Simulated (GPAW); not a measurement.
# LiF (Griceite): plasmons and their dispersion

Aim: the loss function of LiF (Griceite) against energy and momentum transfer, as electron energy-loss or inelastic X-ray scattering sees it.

Program: GPAW 26.7.0. Level of theory: DFT, LDA, plane-wave PAW (GPAW data sets), scalar-relativistic, RPA, finite momentum transfer. Results are calculated unless marked as measured.

## Step 1: The structure

The structure is cubic, space group Fm-3m (No. 225). The conventional cell has a = 4.028 Å, b = 4.028 Å, c = 4.028 Å, α = 90.00°, β = 90.00°, γ = 90.00°. F has 6 Li at 2.01 Å nearest. Nearest to Li lie 6 F at 2.01 Å. Farther neighbours and most contacts between anions are not listed.

Coordinates:

```xyz
2
Lattice="0.0000 2.0140 2.0140 2.0140 0.0000 2.0140 2.0140 2.0140 0.0000" Properties=species:S:1:pos:R:3 pbc="T T T"
F     2.0140    2.0140    2.0140
Li    0.0000    0.0000    0.0000
```

## Step 2: Bands for the response

At the fixed density, many empty bands are solved on the mesh of the response, since the spectrum sums over them.

This step: DFT, LDA, plane-wave PAW (GPAW data sets), scalar-relativistic, bands at fixed density (GPAW 26.7.0).

The input, nscf.py:

```python
from ase.dft.bandgap import bandgap
from gpaw import GPAW, FermiDirac

calc = GPAW('gs.gpw').fixed_density(kpts={'size': (15, 15, 15), 'gamma': True}, nbands=25, convergence={'bands': 19},
                                    occupations=FermiDirac(0.001), txt='nscf.txt')
print('gap (eV)', bandgap(calc, output=None)[0])
print('direct gap (eV)', bandgap(calc, direct=True, output=None)[0])
print('top band over the Fermi level (eV)', min(calc.get_eigenvalues(kpt=k)[18] for k in range(len(calc.get_ibz_k_points()))) - calc.get_fermi_level())
calc.write('full.gpw', mode='all')
```

Command:

```sh
> OMP_NUM_THREADS=1 python nscf.py
```

Numbers of over 12 decimals in the logs are rounded to 6 here.

The program printed:

```text
Diagonalizing LCAO Hamiltonian
Converting LCAO to pw mode
convergence criteria:
- Maximum integral of absolute [eigenst]ate change: 4e-08 eV^2 / valence electron
maximum number of iterations: 150

SCF iterations
|iter     |      energy | eigst |  dens |
|iter:   1||             | +3.26 |       |
|iter:   2||             | +1.49 |       |
|iter:   3||             | -1.03 |       |
|iter:   4||             | -2.85 |       |
|iter:   5||             | -4.80 |       |
|iter:   6||             | -6.18 |       |
|iter:   7||             | -7.24 |       |
|iter:   8||             | -8.09c|       |
SCF steps: 8
  __  _  _
 | _ |_)|_||  |
 |__||  | ||/\| - 26.7.0

Versions:
  Python: 3.12.14
  ASE:    3.29.0
  Numpy:  2.5.5
  Scipy:  1.18.1
  Libxc:  7.0.0

Input parameters:
  mode=PW(ecut=500.0),
  convergence={'bands': 19},
  gpts=array([15, 15, 15]),
  kpts=MonkhorstPack(size=(15, 15, 15), gamma=True),
  maxiter=150,
  nbands=25,
  occupations=Occupations(name='fermi-dirac', width=0.001, fixmagmom=False),
  parallel={},
  xc=XC(name='LDA')

--- standard output ---
gap (eV) 8.796243
direct gap (eV) 8.800084
top band over the Fermi level (eV) 46.216710
```

Run time: 19 s. Hardware: 1 thread of Arm Neoverse V1, shared host; peak memory 0.15 GiB.

Numbers from this step:

```
gap on the k-mesh      : 8.796 eV
direct gap on the mesh : 8.800 eV
```

## Step 3: Loss at finite momentum

The inverse dielectric function at finite momentum is what electrons and inelastic X-rays measure.

This step: DFT, LDA, plane-wave PAW (GPAW data sets), scalar-relativistic, RPA, finite momentum transfer (GPAW 26.7.0).

The input, eels.py:

```python
import numpy as np
from gpaw.response.df import DielectricFunction

df = DielectricFunction('full.gpw', frequencies={'type': 'nonlinear', 'domega0': 0.03, 'omega2': 8},
                        ecut=50,
                        eta=0.15,
                        nbands=19,
                        txt='df.txt')
for i, q_c in enumerate([[0.0666666667, 0.0000000000, 0.0000000000], [0.1333333333, 0.0000000000, 0.0000000000], [0.2000000000, 0.0000000000, 0.0000000000], [0.2666666667, 0.0000000000, 0.0000000000], [0.3333333333, 0.0000000000, 0.0000000000], [0.4000000000, 0.0000000000, 0.0000000000]]):
    df.get_eels_spectrum(xc='RPA', q_c=np.array(q_c), filename=f'eels_{i}.csv')
```

Command:

```sh
> OMP_NUM_THREADS=1 python eels.py
```

The program printed:

```text
Using integrator: PointIntegrator
NonLinearFrequencyDescriptor(from 0.000 to 86.247 eV, 527 points)
Nonperiodic BCs:  [False False False]
Using integrator: PointIntegrator
NonLinearFrequencyDescriptor(from 0.000 to 86.247 eV, 527 points)
Nonperiodic BCs:  [False False False]

Calculating chi0 body with:
    Ground state adapter containing:
    Number of spins: 1
    Number of kpoints: 3375
    Number of irreducible kpoints: 120
    Number of completely occupied states: 4
    Number of partially occupied states: 4

    Linear response parametrization:
    q_c: [0.0666666667, 0.0, 0.0]
    Number of frequency points: 527
    Planewave cutoff: 50.0
    Number of bands: 19
    Number of planewaves: 15
    Broadening (eta): 0.15

Integrating chi0 body.

Symmetries of q_c:
    Direct symmetries (Uq -> q): 6
    Indirect symmetries (TUq -> q): 0
In total 6 allowed symmetries.

680 groups of equivalent kpoints. 79.851852% reduction.

Integral kind: spectral function
```

Wall time 30 s (1 thread); peak memory 0.17 GiB.

This step gave:

```
centre of weight of the strongest loss peak in the window : 23.32 eV
```

The loss function −Im 1/ε(q,E) has structure finer than the step of the table below, so its rows give means over 2 eV, whole bins alone (the curve runs from 0 to 36 eV). Peaks (eV: height): q = 0.18 Å⁻¹ 13.1: 0.501, 23.2: 2.88; q = 0.36 Å⁻¹ 23.2: 2.89; q = 0.54 Å⁻¹ 23.2: 2.82; q = 0.72 Å⁻¹ 23.3: 2.55; q = 0.90 Å⁻¹ 23.3: 2.35.

The momentum lies along (-0.58, 0.58, 0.58). Table of loss function −Im 1/ε(q,E) by energy loss; means over each step:

```
energy loss (eV)  q = 0.18 Å⁻¹  q = 0.36 Å⁻¹  q = 0.54 Å⁻¹  q = 0.72 Å⁻¹  q = 0.90 Å⁻¹  q = 1.08 Å⁻¹
               2        7.5e-4        7.1e-4        6.6e-4        6.0e-4        5.4e-4        4.6e-4
               4       0.00168       0.00160       0.00148       0.00134       0.00118       0.00101
               6       0.00324       0.00305       0.00277       0.00246       0.00213       0.00178
               8        0.0101       0.00795       0.00629       0.00508       0.00410       0.00323
              10        0.0993        0.0853        0.0677        0.0488        0.0302        0.0145
              12         0.347         0.326         0.289         0.238         0.179         0.124
              14         0.382         0.372         0.357         0.341         0.310         0.259
              16         0.197         0.217         0.238         0.255         0.266         0.247
              18         0.291         0.280         0.271         0.259         0.256         0.243
              20         0.351         0.344         0.335         0.327         0.326         0.313
              22         0.753         0.754         0.745         0.730         0.694         0.668
              24          1.79          1.71          1.60          1.45          1.30          1.16
              26         0.750         0.696         0.613         0.525         0.446         0.376
              28         0.541         0.515         0.480         0.431         0.385         0.332
              30         0.456         0.457         0.449         0.433         0.420         0.389
              32         0.392         0.410         0.432         0.448         0.464         0.467
              34         0.320         0.320         0.321         0.320         0.319         0.330
```

## Step 4: What came out

```yaml
centre_of_weight_of_the_strongest_loss_peak_in_the_window: 23.3 eV
```

In words: At q = 0.18 Å⁻¹ the loss function has distinct maxima near 13.1 eV, 17.4 eV, 20.1 eV and 23.2 eV. Loss at finite momentum: the centre of weight of the main loss peak, taken over the points above half height, moves from 23.3 eV at q = 0.18 Å⁻¹ to 23.2 eV at 1.08 Å⁻¹. Heights and fine structure depend on the k-mesh and the broadening typed. The window ends at 36 eV, and stronger loss can lie above it. Excitons are missing, and the LDA gap sets the onset of loss too low as a rule.

[Machine, clock and banner lines and Python warnings are left out of the logs.]

[Logs are printed without paths, hosts, clocks, repeated set-up lines and the standing remarks that a program may print on its own settings, such as how far it seeks lower states.]

[Hosts, paths, dates, database ids (printed as entryN), source tags and the programs' standing remarks are cut or masked in the printed files.]
